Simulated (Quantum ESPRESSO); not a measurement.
# Cr3Te4: spin-resolved density of states

Aim: the densities of states of Cr3Te4 in the lowest state of several starts.

Main program and level: Quantum ESPRESSO 7.5; LDA; plane waves with GBRV 1.5 LDA potentials, no spin-orbit coupling.

## Step 1: Set-up

The structure is monoclinic, space group C2/m (No. 12). The conventional cell has a = 14.252 Å, b = 4.003 Å, c = 6.984 Å, α = 90.00°, β = 118.07°, γ = 90.00°. Nearest to Cr lie 6 Te at 2.80 to 2.83 Å. Cr has 6 Te at 2.72 to 2.85 Å nearest. Nearest to Te lie 5 Cr at 2.81 to 2.85 Å. Nearest to Te lie 4 Cr at 2.72 to 2.80 Å. Farther neighbours and most contacts between anions are not listed.

The cell comes from Materials Project 2023-11-01, a database of computed structures, and need not be the stable phase.

## Step 2: Ground-state run

This state came out lowest in a comparison of starts that is told elsewhere.

pw.in

```
&CONTROL
  calculation = 'scf'
  prefix = 'pwscf'
  outdir = './tmp'
  pseudo_dir = './pseudo'
  disk_io = 'low'
/
&SYSTEM
  ibrav = 0
  celldm(1) = 8
  nat = 7
  ntyp = 2
  ecutwfc = 40
  ecutrho = 280
  nbnd = 53
  occupations = 'smearing'
  smearing = 'fd'
  degauss = 0.00367493
  nspin = 2
  starting_magnetization(1) = 0.2143
  starting_magnetization(2) = 0
/
&ELECTRONS
  conv_thr = 1.4d-08
  electron_maxstep = 150
  mixing_beta = 0.3
/
ATOMIC_SPECIES
Cr     51.9961 cr_lda_v1.5.uspp.F.UPF
Te    127.6000 te_lda_v1.uspp.F.UPF
CELL_PARAMETERS alat
   1.6832492465851   -0.4727373927783    0.0000000000000
   1.6832492465851    0.4727373927783    0.0000000000000
  -0.7761745805561    0.0000000000000    1.4557316848981
ATOMIC_POSITIONS crystal
Cr      0.0000000000    0.0000000000    0.0000000000
Cr      0.7406675000    0.7406675000    0.7228504200
Cr      0.2593325000    0.2593325000    0.2771495800
Te      0.6333312700    0.6333312700    0.9733652000
Te      0.3666687300    0.3666687300    0.0266348000
Te      0.8773875200    0.8773875200    0.5478417500
Te      0.1226124800    0.1226124800    0.4521582500
K_POINTS automatic
6 6 6 0 0 0
```

Started as:

```bash
$ OMP_NUM_THREADS=1 mpirun -n 4 pw.x -nk 4 -in pw.in > pw.out
```

Log:

```text
Program PWSCF v.7.5 starts

     Message from routine setup:
     using ibrav=0 with symmetry is DISCOURAGED, use correct ibrav instead

     K-points division:     npool     =       4
     Subspace diagonalization in iterative solution of the eigenvalue problem:

     bravais-lattice index     =            0
     lattice parameter (alat)  =       8.0000  a.u.
     unit-cell volume          =    1186.1775 (a.u.)^3
     number of atoms/cell      =            7
     number of atomic types    =            2
     number of electrons       =        66.00
     number of Kohn-Sham states=           53
     kinetic-energy cutoff     =      40.0000  Ry
     charge density cutoff     =     280.0000  Ry
     scf convergence threshold =      1.4E-08
     mixing beta               =       0.3000
     number of iterations used =            8  plain     mixing
     Exchange-correlation= SLA  PZ   NOGX NOGC
                           (   1   1   0   0   0   0   0)

     celldm(1)=   8.000000  celldm(2)=   0.000000  celldm(3)=   0.000000
     celldm(4)=   0.000000  celldm(5)=   0.000000  celldm(6)=   0.000000

     crystal axes: (cart. coord. in units of alat)
               a(1) = (   1.683249  -0.472737   0.000000 )
               a(2) = (   1.683249   0.472737   0.000000 )
               a(3) = (  -0.776175   0.000000   1.455732 )

     reciprocal axes: (cart. coord. in units 2 pi/alat)
               b(1) = (  0.297045 -1.057670  0.158380 )
               b(2) = (  0.297045  1.057670  0.158380 )
               b(3) = ( -0.000000  0.000000  0.686940 )

     PseudoPot. # 1 for Cr read from file:
     cr_lda_v1.5.uspp.F.UPF
     Pseudo is Ultrasoft + core correction, Zval = 14.0

     PseudoPot. # 2 for Te read from file:
     te_lda_v1.uspp.F.UPF
     Pseudo is Ultrasoft + core correction, Zval =  6.0

     atomic species   valence    mass     pseudopotential
     Cr               14.00    51.99610     Cr( 1.00)
     Te                6.00   127.60000     Te( 1.00)

     Starting magnetic structure
     atomic species   magnetization
     Cr              0.214
     Te              0.000

      4 Sym. Ops., with inversion, found

   Cartesian axes

     site n.     atom                  positions (alat units)
         1        Cr     tau(   1) = (   0.0000000   0.0000000   0.0000000  )
         2        Cr     tau(   2) = (   1.9323979   0.0000000   1.0522763  )
         3        Cr     tau(   3) = (   0.6579260  -0.0000000   0.4034554  )
         4        Te     tau(   4) = (   1.3766074  -0.0000000   1.4169586  )
         5        Te     tau(   5) = (   1.2137165   0.0000000   0.0387731  )
         6        Te     tau(   6) = (   2.5285029   0.0000000   0.7975106  )
         7        Te     tau(   7) = (   0.0618210  -0.0000000   0.6582211  )

     number of k points=    68  Fermi-Dirac smearing, width (Ry)=  0.0037
                       cart. coord. in units 2pi/alat
        k(    1) = (   0.0000000   0.0000000   0.0000000), wk =   0.0046296
        k(    2) = (   0.0000000   0.0000000   0.1144900), wk =   0.0092593
        k(    3) = (   0.0000000   0.0000000   0.2289799), wk =   0.0092593
        k(    4) = (   0.0000000   0.0000000  -0.3434699), wk =   0.0046296
        k(    5) = (   0.0495074   0.1762783   0.0263966), wk =   0.0185185
        [... 63 further k-points ...]

     Dense  grid:    93851 G-vectors     FFT dimensions: (  75,  75,  72)

     Smooth grid:    40581 G-vectors     FFT dimensions: (  60,  60,  54)

     Check: negative core charge=   -0.000001
     Generating pointlists ...
     new r_m :   0.2654 (alat units)  2.1229 (a.u.) for type    1
     new r_m :   0.2654 (alat units)  2.1229 (a.u.) for type    2

     Initial potential from superposition of free atoms

     starting charge      62.9992, renormalised to      66.0000

     negative rho (up, down):  1.712E-03 1.100E-03
     Starting wfcs are   46 randomized atomic wfcs +    7 random wfcs

     Self-consistent Calculation

     iteration #  1     ecut=    40.00 Ry     beta= 0.30
     Davidson diagonalization with overlap
     ethr =  1.00E-02,  avg # of iterations =  6.2

     negative rho (up, down):  1.130E-03 2.543E-03

     total energy              =    -631.75921802 Ry
     estimated scf accuracy    <       2.94784609 Ry

     total magnetization       =     7.75 Bohr mag/cell
     absolute magnetization    =     8.06 Bohr mag/cell

     iteration #  2     ecut=    40.00 Ry     beta= 0.30
     Davidson diagonalization with overlap
     ethr =  4.47E-03,  avg # of iterations =  2.1

     negative rho (up, down):  4.744E-04 2.590E-03

     total energy              =    -631.86899016 Ry
     estimated scf accuracy    <       5.20980162 Ry

     total magnetization       =     7.86 Bohr mag/cell
     absolute magnetization    =     9.12 Bohr mag/cell

     [... further iterations left out ...]

     iteration # 13     ecut=    40.00 Ry     beta= 0.30
     Davidson diagonalization with overlap
     ethr =  4.71E-10,  avg # of iterations =  1.3

     negative rho (up, down):  0.000E+00 8.011E-03

     total energy              =    -632.59062179 Ry
     estimated scf accuracy    <       0.00000004 Ry

     total magnetization       =     9.93 Bohr mag/cell
     absolute magnetization    =    11.25 Bohr mag/cell

     iteration # 14     ecut=    40.00 Ry     beta= 0.30
     Davidson diagonalization with overlap
     ethr =  6.33E-11,  avg # of iterations =  3.5

     negative rho (up, down):  0.000E+00 8.012E-03

     Magnetic moment per site  (integrated on atomic sphere of radius R)
     atom   1 (R=0.265)  charge= 12.4449  magn=  3.2902
     atom   2 (R=0.265)  charge= 12.4697  magn=  3.1589
     atom   3 (R=0.265)  charge= 12.4697  magn=  3.1589
     atom   4 (R=0.265)  charge=  3.2353  magn= -0.1001
     atom   5 (R=0.265)  charge=  3.2353  magn= -0.1001
     atom   6 (R=0.265)  charge=  3.2406  magn= -0.1318
     atom   7 (R=0.265)  charge=  3.2406  magn= -0.1318

     End of self-consistent calculation

     Number of k-points >= 100: set verbosity='high' to print the bands.

     the Fermi energy is     8.2878 ev

!    total energy              =    -632.59062181 Ry
     estimated scf accuracy    <          5.9E-09 Ry
     smearing contrib. (-TS)   =      -0.00171196 Ry
     internal energy E=F+TS    =    -632.58890985 Ry

     The total energy is F=E-TS. E is the sum of the following terms:
     one-electron contribution =    -396.55508916 Ry
     hartree contribution      =     219.08217323 Ry
     xc contribution           =    -124.51921790 Ry
     ewald contribution        =    -330.59677602 Ry

     total magnetization       =     9.93 Bohr mag/cell
     absolute magnetization    =    11.25 Bohr mag/cell

     convergence has been achieved in  14 iterations

=------------------------------------------------------------------------------=
   JOB DONE.
=------------------------------------------------------------------------------=
```

Run time: 6 min. Hardware: 4 MPI ranks of Arm Neoverse V1, shared host; peak memory 1.2 GiB; 24 min of CPU time.

Spin moment in the atom's sphere by atom:

```tsv
atom	spin moment in the atom's sphere (μB)
Cr1	3.29
Cr2	3.16
Cr3	3.16
Te4	-0.10
Te5	-0.10
Te6	-0.13
Te7	-0.13
```

Read from the output:

* smearing term TS: 0.02329 eV
* magnetization: 9.934 μB
* absolute magnetization: 11.25 μB
* final state: ferromagnetic

## Step 3: Post-processing

projwfc.in

```
&PROJWFC
  prefix = 'pwscf'
  outdir = './tmp'
  filpdos = 'pdos'
  ngauss = 0
  degauss = 0.01
  DeltaE = 0.05
  Emin = -0.71
  Emax = 13.29
/
```

Started as:

```bash
$ OMP_NUM_THREADS=1 mpirun -n 4 projwfc.x -nk 4 -in projwfc.in > projwfc.out
```

Log:

```text
[banner, memory and clock lines left out]
Program PROJWFC v.7.5 starts

     [... lines left out ...]
     IMPORTANT: XC functional enforced from input :
     Exchange-correlation= PZ
                           (   1   1   0   0   0   0   0)
     Any further DFT definition will be discarded
     Please, verify this is what you really want

     G-vector sticks info

     Check: negative core charge=   -0.000001

     negative rho (up, down):  0.000E+00 8.012E-03

     Gaussian broadening (read from input): ngauss,degauss=   0    0.010000

     Calling projwave ....

  Problem Sizes
  natomwfc =           46
  nbnd     =           53
  nkstot   =          136
  npwx     =         5092
  nkb      =          106

     Atomic states used for projection
     (read from pseudopotential files):

     state #   1: atom   1 (Cr ), wfc  1 (l=0 m= 1)
     state #   2: atom   1 (Cr ), wfc  2 (l=1 m= 1)
     state #   3: atom   1 (Cr ), wfc  2 (l=1 m= 2)
     state #   4: atom   1 (Cr ), wfc  2 (l=1 m= 3)
     state #   5: atom   1 (Cr ), wfc  3 (l=0 m= 1)
     state #   6: atom   1 (Cr ), wfc  4 (l=2 m= 1)
     state #   7: atom   1 (Cr ), wfc  4 (l=2 m= 2)
     state #   8: atom   1 (Cr ), wfc  4 (l=2 m= 3)
     state #   9: atom   1 (Cr ), wfc  4 (l=2 m= 4)
     state #  10: atom   1 (Cr ), wfc  4 (l=2 m= 5)
     state #  11: atom   2 (Cr ), wfc  1 (l=0 m= 1)
     state #  12: atom   2 (Cr ), wfc  2 (l=1 m= 1)
     state #  13: atom   2 (Cr ), wfc  2 (l=1 m= 2)
     state #  14: atom   2 (Cr ), wfc  2 (l=1 m= 3)
     state #  15: atom   2 (Cr ), wfc  3 (l=0 m= 1)
     state #  16: atom   2 (Cr ), wfc  4 (l=2 m= 1)
     state #  17: atom   2 (Cr ), wfc  4 (l=2 m= 2)
     state #  18: atom   2 (Cr ), wfc  4 (l=2 m= 3)
     state #  19: atom   2 (Cr ), wfc  4 (l=2 m= 4)
     state #  20: atom   2 (Cr ), wfc  4 (l=2 m= 5)
     state #  21: atom   3 (Cr ), wfc  1 (l=0 m= 1)
     state #  22: atom   3 (Cr ), wfc  2 (l=1 m= 1)
     state #  23: atom   3 (Cr ), wfc  2 (l=1 m= 2)
     state #  24: atom   3 (Cr ), wfc  2 (l=1 m= 3)
     state #  25: atom   3 (Cr ), wfc  3 (l=0 m= 1)
     state #  26: atom   3 (Cr ), wfc  4 (l=2 m= 1)
     state #  27: atom   3 (Cr ), wfc  4 (l=2 m= 2)
     state #  28: atom   3 (Cr ), wfc  4 (l=2 m= 3)
     state #  29: atom   3 (Cr ), wfc  4 (l=2 m= 4)
     state #  30: atom   3 (Cr ), wfc  4 (l=2 m= 5)
     state #  31: atom   4 (Te ), wfc  1 (l=0 m= 1)
     state #  32: atom   4 (Te ), wfc  2 (l=1 m= 1)
     state #  33: atom   4 (Te ), wfc  2 (l=1 m= 2)
     state #  34: atom   4 (Te ), wfc  2 (l=1 m= 3)
     state #  35: atom   5 (Te ), wfc  1 (l=0 m= 1)
     state #  36: atom   5 (Te ), wfc  2 (l=1 m= 1)
     state #  37: atom   5 (Te ), wfc  2 (l=1 m= 2)
     state #  38: atom   5 (Te ), wfc  2 (l=1 m= 3)
     state #  39: atom   6 (Te ), wfc  1 (l=0 m= 1)
     state #  40: atom   6 (Te ), wfc  2 (l=1 m= 1)
     state #  41: atom   6 (Te ), wfc  2 (l=1 m= 2)
     state #  42: atom   6 (Te ), wfc  2 (l=1 m= 3)
     state #  43: atom   7 (Te ), wfc  1 (l=0 m= 1)
     state #  44: atom   7 (Te ), wfc  2 (l=1 m= 1)
     state #  45: atom   7 (Te ), wfc  2 (l=1 m= 2)
     state #  46: atom   7 (Te ), wfc  2 (l=1 m= 3)

 [... projections of the bands left out ...]

Lowdin Charges:

     Atom #   1: total charge =  13.1743, s =  2.5442, p =  5.9967, d =  4.6334,
                 spin up      =   8.4169, s =  1.2990,
                 spin up      =   8.4169, p =  2.9988, pz=  0.9996, px=  0.9996, py=  0.9996,
                 spin up      =   8.4169, d =  4.1190, dz2=  0.7005, dxz=  0.9097, dyz=  0.9134, dx2-y2=  0.9438, dxy=  0.6517,
                 spin down    =   4.7574, s =  1.2452,
                 spin down    =   4.7574, p =  2.9979, pz=  0.9993, px=  0.9993, py=  0.9993,
                 spin down    =   4.7574, d =  0.5144, dz2=  0.1684, dxz=  0.0651, dyz=  0.0465, dx2-y2=  0.0602, dxy=  0.1742,
                 polarization =   3.6594, s =  0.0539, p =  0.0009, d =  3.6047,
     Atom #   2: total charge =  13.1762, s =  2.5625, p =  5.9970, d =  4.6167,
                 spin up      =   8.3447, s =  1.3133,
                 spin up      =   8.3447, p =  2.9989, pz=  0.9997, px=  0.9996, py=  0.9996,
                 spin up      =   8.3447, d =  4.0324, dz2=  0.9099, dxz=  0.7904, dyz=  0.6871, dx2-y2=  0.7811, dxy=  0.8638,
                 spin down    =   4.8315, s =  1.2492,
                 spin down    =   4.8315, p =  2.9980, pz=  0.9993, px=  0.9994, py=  0.9993,
                 spin down    =   4.8315, d =  0.5843, dz2=  0.0580, dxz=  0.1306, dyz=  0.1774, dx2-y2=  0.1361, dxy=  0.0822,
                 polarization =   3.5132, s =  0.0642, p =  0.0009, d =  3.4481,
     Atom #   3: total charge =  13.1762, s =  2.5625, p =  5.9970, d =  4.6167,
                 spin up      =   8.3447, s =  1.3133,
                 spin up      =   8.3447, p =  2.9989, pz=  0.9997, px=  0.9996, py=  0.9996,
                 spin up      =   8.3447, d =  4.0324, dz2=  0.9099, dxz=  0.7904, dyz=  0.6871, dx2-y2=  0.7811, dxy=  0.8638,
                 spin down    =   4.8315, s =  1.2492,
                 spin down    =   4.8315, p =  2.9980, pz=  0.9993, px=  0.9994, py=  0.9993,
                 spin down    =   4.8315, d =  0.5843, dz2=  0.0580, dxz=  0.1306, dyz=  0.1774, dx2-y2=  0.1361, dxy=  0.0822,
                 polarization =   3.5132, s =  0.0642, p =  0.0009, d =  3.4481,
     Atom #   4: total charge =   6.4907, s =  1.8898, p =  4.6009, d =  0.0000,
                 spin up      =   3.1357, s =  0.9487,
                 spin up      =   3.1357, p =  2.1870, pz=  0.7526, px=  0.7194, py=  0.7150,
                 spin up      =   3.1357, d =  0.0000, dz2=  0.0000, dxz=  0.0000, dyz=  0.0000, dx2-y2=  0.0000, dxy=  0.0000,
                 spin down    =   3.3550, s =  0.9412,
                 spin down    =   3.3550, p =  2.4139, pz=  0.8201, px=  0.8028, py=  0.7910,
                 spin down    =   3.3550, d =  0.0000, dz2=  0.0000, dxz=  0.0000, dyz=  0.0000, dx2-y2=  0.0000, dxy=  0.0000,
                 polarization =  -0.2193, s =  0.0075, p = -0.2268, d =  0.0000,
     Atom #   5: total charge =   6.4907, s =  1.8898, p =  4.6009, d =  0.0000,
                 spin up      =   3.1357, s =  0.9487,
                 spin up      =   3.1357, p =  2.1870, pz=  0.7526, px=  0.7194, py=  0.7150,
                 spin up      =   3.1357, d =  0.0000, dz2=  0.0000, dxz=  0.0000, dyz=  0.0000, dx2-y2=  0.0000, dxy=  0.0000,
                 spin down    =   3.3550, s =  0.9412,
                 spin down    =   3.3550, p =  2.4139, pz=  0.8201, px=  0.8028, py=  0.7910,
                 spin down    =   3.3550, d =  0.0000, dz2=  0.0000, dxz=  0.0000, dyz=  0.0000, dx2-y2=  0.0000, dxy=  0.0000,
                 polarization =  -0.2193, s =  0.0075, p = -0.2268, d =  0.0000,
     Atom #   6: total charge =   6.4117, s =  1.8914, p =  4.5203, d =  0.0000,
                 spin up      =   3.0619, s =  0.9494,
                 spin up      =   3.0619, p =  2.1125, pz=  0.6968, px=  0.7082, py=  0.7075,
                 spin up      =   3.0619, d =  0.0000, dz2=  0.0000, dxz=  0.0000, dyz=  0.0000, dx2-y2=  0.0000, dxy=  0.0000,
                 spin down    =   3.3498, s =  0.9420,
                 spin down    =   3.3498, p =  2.4078, pz=  0.7891, px=  0.8081, py=  0.8105,
                 spin down    =   3.3498, d =  0.0000, dz2=  0.0000, dxz=  0.0000, dyz=  0.0000, dx2-y2=  0.0000, dxy=  0.0000,
                 polarization =  -0.2879, s =  0.0074, p = -0.2953, d =  0.0000,
     Atom #   7: total charge =   6.4117, s =  1.8914, p =  4.5203, d =  0.0000,
                 spin up      =   3.0619, s =  0.9494,
                 spin up      =   3.0619, p =  2.1125, pz=  0.6968, px=  0.7082, py=  0.7075,
                 spin up      =   3.0619, d =  0.0000, dz2=  0.0000, dxz=  0.0000, dyz=  0.0000, dx2-y2=  0.0000, dxy=  0.0000,
                 spin down    =   3.3498, s =  0.9420,
                 spin down    =   3.3498, p =  2.4078, pz=  0.7891, px=  0.8081, py=  0.8105,
                 spin down    =   3.3498, d =  0.0000, dz2=  0.0000, dxz=  0.0000, dyz=  0.0000, dx2-y2=  0.0000, dxy=  0.0000,
                 polarization =  -0.2879, s =  0.0074, p = -0.2953, d =  0.0000,
     Spilling Parameter:   0.0101
```

Elapsed: 4 s, on 4 MPI ranks; peak memory 0.37 GiB.

The density of states has structure finer than the step of the table below, so its rows give means over 0.5 eV, whole bins alone (the curve runs from -9.00 to 5.05 eV). Peaks (eV: height): up -3.30: 5.76, -1.25: 9.04, 0.70: 3.47, 4.75: 2.38; down -4.30: 2.71, -2.45: 4.84, 1.60: 8.68; Cr1 d up -1.40: 3.42; Cr1 d down -2.45: 0.363, 1.05: 2.27; Cr2 d up -2.90: 0.888, -1.20: 3.

Gaussian broadening of 0.136 eV on the SCF mesh. The density of states by energy, zero at the Fermi level; means over each step; 7 of 10 lines; values in states/eV/cell:

```tsv
energy (eV)	up	down	Cr1 d up	Cr1 d down	Cr2 d up	Cr2 d down	Te4 p up
-6.5	9.7e-5	0	0	0	0	0	2.4e-5
-6.0	0.207	0.00178	0.00446	1.5e-5	0.00472	1.9e-5	0.0537
-5.5	1.68	0.431	0.0377	0.00435	0.0435	0.00535	0.394
-5.0	2.05	2.09	0.0762	0.0245	0.0627	0.0275	0.431
-4.5	2.53	2.37	0.139	0.0454	0.106	0.0356	0.424
-4.0	2.10	2.07	0.119	0.0467	0.147	0.0427	0.382
-3.5	4.26	2.04	0.530	0.0381	0.432	0.0554	0.639
-3.0	5.28	2.66	0.607	0.0943	0.791	0.0916	0.769
-2.5	3.80	4.41	0.551	0.296	0.577	0.252	0.396
-2.0	2.96	4.22	0.723	0.208	0.646	0.342	0.187
-1.5	7.11	2.30	2.42	0.114	2.01	0.172	0.0877
-1.0	6.96	1.08	1.60	0.0725	2.16	0.0704	0.173
-0.5	3.83	0.283	1.09	0.0232	0.833	0.0141	0.253
0.0	2.37	0.504	0.589	0.146	0.396	0.102	0.203
0.5	2.78	2.21	0.432	0.552	0.488	0.616	0.235
1.0	3.04	5.30	0.348	1.77	0.524	1.37	0.315
1.5	2.44	7.79	0.298	1.86	0.358	2.50	0.319
2.0	0.618	5.45	0.0951	1.59	0.0778	1.46	0.0977
2.5	0.140	4.20	0.00230	1.08	0.00311	1.03	0.00605
3.0	0.733	3.74	0.0113	0.878	0.0120	0.801	0.0338
3.5	1.11	1.18	0.0195	0.259	0.0153	0.170	0.0651
4.0	1.59	0.951	0.0230	0.0533	0.0204	0.0460	0.0734
4.5	1.85	1.64	0.0201	0.0770	0.0181	0.0521	0.0599
```

## Step 4: What came out

| Item | Value |
| --- | --- |
| state | ferromagnetic |
| largest moment in a sphere | 3.29 μB |

**Reading.** The most distinct maxima of the density of states (up) lie at -3.30, -1.25, 0.70 and 4.75 eV, the highest at -1.25 eV. These are Kohn–Sham states without spin–orbit coupling, on the mesh of the self-consistent run.

[Logs and program files are shortened in this print: banners, set-up blocks, solver, clock and traceback lines can be left out without a mark of their own.]

[Logs are printed without paths, hosts, clocks, repeated set-up lines and the standing remarks that a program may print on its own settings, such as how far it seeks lower states.]

[Hosts, paths, dates, database ids (printed as entryN), source tags and the programs' standing remarks are cut or masked in the printed files.]

[Where a cell is said to come from a database of computed structures, the database is the Materials Project.]
